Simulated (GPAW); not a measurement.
Two runs for the Al K edge of atom 3 in AlCr2 (I4/mmm). Run A: GPAW, LDA, excited-electron core hole (neutral cell), 15-atom cell with 6.3 Å between holes, 5×5×5 k points, dipole transitions, Gaussian full width 0.9 eV up to 4 eV, rising linearly to 3.5 eV at 25 eV. Run B differs in one choice.

Energy from the lowest empty level; intensity scaled to a mean of 1 over the first 20 eV:

| E (eV) | A | B |
| --- | --- | --- |
| -2.00 | 0.00 | 0.00 |
| -1.25 | 0.00 | 0.00 |
| -0.50 | 0.01 | 0.04 |
| 0.25 | 0.17 | 0.29 |
| 1.00 | 0.40 | 0.79 |
| 1.75 | 0.85 | 0.92 |
| 2.50 | 0.84 | 0.88 |
| 3.25 | 0.80 | 0.73 |
| 4.00 | 0.70 | 1.24 |
| 4.75 | 0.98 | 1.66 |
| 5.50 | 1.49 | 1.70 |
| 6.25 | 1.78 | 1.89 |
| 7.00 | 1.64 | 1.36 |
| 7.75 | 1.50 | 0.89 |
| 8.50 | 1.45 | 0.78 |
| 9.25 | 1.25 | 0.90 |
| 10.00 | 1.12 | 0.95 |
| 10.75 | 0.99 | 1.03 |
| 11.50 | 0.96 | 1.05 |
| 12.25 | 0.99 | 1.01 |
| 13.00 | 1.06 | 0.89 |
| 13.75 | 1.08 | 0.83 |
| 14.50 | 1.00 | 0.89 |
| 15.25 | 0.90 | 0.98 |
| 16.00 | 0.83 | 1.03 |
| 16.75 | 0.81 | 1.00 |
| 17.50 | 0.82 | 0.92 |
| 18.25 | 0.81 | 0.81 |
| 19.00 | 0.78 | 0.69 |
| 19.75 | 0.74 | 0.59 |
| 20.50 | 0.71 | 0.51 |
| 21.25 | 0.67 | 0.48 |
| 22.00 | 0.62 | 0.49 |
| 22.75 | 0.59 | 0.51 |
| 23.50 | 0.58 | 0.53 |
| 24.25 | 0.59 | 0.57 |
| 25.00 | 0.62 | 0.63 |
| 25.75 | 0.67 | 0.74 |

Q: What was changed?
a) the size of the supercell
b) the volume of the cell
c) the plane-wave cutoff
d) the broadening

(a): run B changes the supercell atoms from 15 to 3, and the k mesh follows the cell. The scaled spectrum changes by 28 % r.m.s. A shift of -1.0 eV leaves 18 %. The highest intensity below 16 eV goes from 6.3 eV (1.78) to 6.1 eV (1.92). Other settings could leave a like mark; this is the one that was changed.

Measured cost of the runs behind these results (GPAW, LDA, spin-polarised, AlCr2, cutoff 430 eV), all on 4 MPI ranks of Intel Xeon Platinum 8488C (Sapphire Rapids), shared host:

| run | atoms | k-mesh | spectrum's k-mesh | empty bands | core hole | wall time |
| --- | --- | --- | --- | --- | --- | --- |
| SCF | 3 | 12×12×12 | – | – | – | 68 s |
| core-level spectrum | 15 | 4×4×4 | 5×5×5 | 163 | XCH | 3.8 min |
| core-level spectrum (altered settings) | 3 | 6×6×6 | 7×7×7 | 35 | XCH | 41 s |

[Hosts, paths, dates, database ids (printed as entryN), source tags and the programs' standing remarks are cut or masked in the printed files.]

[Lists of maxima count a maximum above −3 eV only where it reaches 4 % of the highest in the window and stands out from its surroundings by 2 % of it (1.5 % where it reaches 55 %); shoulders and weaker maxima are passed over, and of the rest the first, up to two pre-edge ones and the few strongest are named.]
